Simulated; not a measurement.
## GdBr3: which magnetic order is lowest

Aim: find out whether GdBr3 carries moments, and which collinear order costs least.

Program: an electronic-structure code. Level of theory: PBEsol with U = 4.8 eV on Gd f; plane-wave spin-polarised DFT, collinear, default PAW files, self-consistent single point. Results are calculated unless marked as measured.

This is a report of a sequence of runs, with most program output left out.

In doubt: couplings from runs with rigid moments are approximate, which bears on exchange couplings and what follows from them.

## (1) The structure

The structure is monoclinic, space group C2/m (No. 12). The conventional cell has a = 7.224 Å, b = 12.512 Å, c = 6.840 Å, α = 90.00°, β = 110.60°, γ = 90.00°. Nearest to Gd lie 6 Br at 2.68 to 2.89 Å. Nearest to Br lie 2 Gd at 2.68 Å. Nearest to Br lie 2 Gd at 2.89 Å. Farther neighbours and most contacts between anions are not listed.

## (2) Order 1, typed as ferro ++

The density is converged from the given moments; the state reached depends on that start.

All moments start parallel, the simplest order.

input.yaml reads:

```yaml
crystal:
  lattice:
    - [3.612, -6.256, 0.0]
    - [3.612, 6.256, 0.0]
    - [-2.4065968751, 0.0, 6.4026472245]
  atoms:
    - { symbol: Gd, position: [0.833, 0.167, 0.0], spin: 7.0 }
    - { symbol: Gd, position: [0.167, 0.833, 0.0], spin: 7.0 }
    - { symbol: Br, position: [0.21, 0.21, 0.21] }
    - { symbol: Br, position: [0.79, 0.79, 0.79] }
    - { symbol: Br, position: [0.083, 0.417, 0.75] }
    - { symbol: Br, position: [0.583, 0.917, 0.25] }
    - { symbol: Br, position: [0.917, 0.583, 0.25] }
    - { symbol: Br, position: [0.417, 0.083, 0.75] }
magnetization:
  spin_polarized: true
kpoints:
  mp_grid: { grid: [6, 6, 6] }
hamiltonian:
  xc: pbesol
  hubbard:
    sites: [{ species: Gd, l: f, u_eff: 4.8 }]
    projectors: ortho-atomic
scf:
  occupations: { method: fermi_dirac, width: 0.1 }
  lower_state_search: "off"
checkpoint:
  write: ground.run
  compress: false
  write_wavefunctions: false
  write_every: 100000
```

Command:

```
$ dft run input.yaml --threads 4 --pin off --max-ram 8192MiB --backend cpu --events-out ev --progress --plain --runs-dir out
```

The job ended after 57 s (4 threads of Intel Xeon Platinum 8488C (Sapphire Rapids), shared host; peak memory 2.1 GiB).

Site moment by atom:

```tsv
atom	site moment (μB)
Gd1	6.96
Gd2	6.96
Br3	-0.02
Br4	-0.02
Br5	-0.02
Br6	-0.02
Br7	-0.02
Br8	-0.02
```

The run ends ferromagnetic, with moments up to 6.96 μB.

## (3) Order 2, typed as antiferro +−

Opposed moments come next; the k mesh has the same density, so that energies compare.

Changes to input.yaml since step 2:

```diff
@@ -7,3 +7,3 @@
     - { symbol: Gd, position: [0.833, 0.167, 0.0], spin: 7.0 }
-    - { symbol: Gd, position: [0.167, 0.833, 0.0], spin: 7.0 }
+    - { symbol: Gd, position: [0.167, 0.833, 0.0], spin: -7.0 }
     - { symbol: Br, position: [0.21, 0.21, 0.21] }
```

It took 90 s on 4 threads; peak memory 2.2 GiB.

Site moment by atom:

```tsv
atom	site moment (μB)
Gd1	6.96
Gd2	-6.96
Br3	0.00
Br4	0.00
Br5	0.00
Br6	0.00
Br7	0.00
Br8	0.00
```

The run ends antiferromagnetic, with moments up to 6.96 μB, 0.162 meV an atom below the first run in free energy.

## (4) Run 3 (antiferro q=(0,1/2,0) +−−+)

Wavevectors q are in fractions of the reciprocal vectors of the first cell as typed.

This order needs a doubled cell of 16 atoms.

input.yaml, the sections that differ from step 3:

```yaml
crystal:
  lattice:
    - [3.612, -6.256, 0.0]
    - [7.224, 12.512, 0.0]
    - [-2.4065968751, 0.0, 6.4026472245]
  atoms:
    - { symbol: Gd, position: [0.833, 0.0835, 0.0], spin: 7.0 }
    - { symbol: Gd, position: [0.833, 0.5835, 0.0], spin: -7.0 }
    - { symbol: Gd, position: [0.167, 0.4165, 0.0], spin: -7.0 }
    - { symbol: Gd, position: [0.167, 0.9165, 0.0], spin: 7.0 }
    - { symbol: Br, position: [0.21, 0.105, 0.21] }
    - { symbol: Br, position: [0.21, 0.605, 0.21] }
    - { symbol: Br, position: [0.79, 0.395, 0.79] }
    - { symbol: Br, position: [0.79, 0.895, 0.79] }
    - { symbol: Br, position: [0.083, 0.2085, 0.75] }
    - { symbol: Br, position: [0.083, 0.7085, 0.75] }
    - { symbol: Br, position: [0.583, 0.4585, 0.25] }
    - { symbol: Br, position: [0.583, 0.9585, 0.25] }
    - { symbol: Br, position: [0.917, 0.2915, 0.25] }
    - { symbol: Br, position: [0.917, 0.7915, 0.25] }
    - { symbol: Br, position: [0.417, 0.0415, 0.75] }
    - { symbol: Br, position: [0.417, 0.5415, 0.75] }
kpoints:
  mp_grid: { grid: [6, 3, 6] }
# magnetization, hamiltonian, scf, checkpoint: as in step 3
```

Elapsed: 1.8 min, on 4 threads; peak memory 5.9 GiB; 7.1 min of CPU time.

Site moment by atom:

```tsv
atom	site moment (μB)
Gd1	6.96
Gd2	-6.96
Gd3	-6.96
Gd4	6.96
Br5	-0.02
Br6	0.02
Br7	0.02
Br8	-0.02
Br9	0.00
Br10	0.00
Br11	0.02
Br12	-0.02
Br13	0.00
Br14	0.00
Br15	-0.02
Br16	0.02
```

The run ends antiferromagnetic, with moments up to 6.96 μB.

## (5) Run 4 (antiferro q=(0,1/2,0) +−+−)

The cell is doubled to 16 atoms to hold this order.

Changes to input.yaml since step 4:

```diff
@@ -8,4 +8,4 @@
     - { symbol: Gd, position: [0.833, 0.5835, 0.0], spin: -7.0 }
-    - { symbol: Gd, position: [0.167, 0.4165, 0.0], spin: -7.0 }
-    - { symbol: Gd, position: [0.167, 0.9165, 0.0], spin: 7.0 }
+    - { symbol: Gd, position: [0.167, 0.4165, 0.0], spin: 7.0 }
+    - { symbol: Gd, position: [0.167, 0.9165, 0.0], spin: -7.0 }
     - { symbol: Br, position: [0.21, 0.105, 0.21] }
```

The job ended after 2 min (4 threads; peak memory 5.7 GiB; 7.8 min of CPU time).

The run ends antiferromagnetic, with moments up to 6.96 μB, 0.139 meV an atom below the first run in free energy.

## (6) Ranking

Lowest of the starts tried; no proof of the ground state. Ranking, by row:

```tsv
typed order	final state	order kept	energy over the lowest (meV an atom)	energy (meV a magnetic atom)	largest moment (μB)	net moment (μB a cell)	atoms
antiferro +-	antiferromagnetic	yes	0	0	6.957	0	8
antiferro q=(0,1/2,0) +-+-	antiferromagnetic	yes	0.023	0.092	6.957	0	16
antiferro q=(0,1/2,0) +--+	antiferromagnetic	yes	0.132	0.529	6.956	0	16
ferro ++	ferromagnetic	yes	0.162	0.648	6.956	14	8
```

## (7) Check by the couplings

Couplings from a run on the lowest state (rigid moments), the nearest shells, then any above a tenth of the largest J:

```tsv
pair	distance (Å)	mean J (meV)	range within the shell (meV)
Gd–Gd	4.17	-0.0867	0
Gd–Gd	4.18	-0.229	0
Gd–Gd	6.84	-5.6e-4	0
Gd–Gd	7.22	-0.00164	0
Gd–Gd	8.01	-0.00136	0
Gd–Gd	8.33	-0.00205	0
Gd–Gd	8.35	-0.00114	0
Gd–Gd	9.03	-2.1e-4	0
```

With E = −Σ J e·e over ordered pairs, summed pair by pair out to 11.04 Å, the orders cost (meV a magnetic atom):

```tsv
typed order	self-consistent	from the couplings
antiferro +-	0.0	0.0
antiferro q=(0,1/2,0) +-+-	0.1	0.2
antiferro q=(0,1/2,0) +--+	0.5	0.6
ferro ++	0.6	0.8
```

## (8) Outcome

* lowest state found: antiferromagnetic (typed antiferro +−)
* largest site moment in that state: 6.96 μB
* net moment a cell in that state: 0 μB
* next state: antiferromagnetic, 0.0924 meV a magnetic atom higher

Of the runs that finished, the antiferromagnetic state from the start «antiferro +−» lies lowest, with moments up to 6.96 μB, 0.092 meV a magnetic atom below the next, another antiferromagnetic state. The two lowest states lie so close that the mesh, the functional or spin–orbit coupling could swap them. The moments on Gd change by no more than 1 % between the orders, so they keep their size. The couplings rank the orders as the self-consistent runs do; the largest miss is 0.175 meV, on an order at 0.648 meV.

To bear in mind: Only 4 distinct collinear end states were compared; further patterns, canted and longer-period orders are not in the ranking. The cell is a database entry; whether it is the phase that this substance takes at low temperature was not checked, so the results belong to this structure alone. The program's own search for lower states was off in the run that this rests on. The 4f shell is half filled, so it carries no orbital moment to first order.

[Logs and program files are shortened in this print: banners, set-up blocks, solver, clock and traceback lines can be left out without a mark of their own.]

[Logs are printed without paths, hosts, clocks, repeated set-up lines and the standing remarks that a program may print on its own settings, such as how far it seeks lower states.]

[Hosts, paths, dates, database ids (printed as entryN), source tags and the programs' standing remarks are cut or masked in the printed files.]

[Where a cell is said to come from a database of computed structures, the database is the Materials Project.]
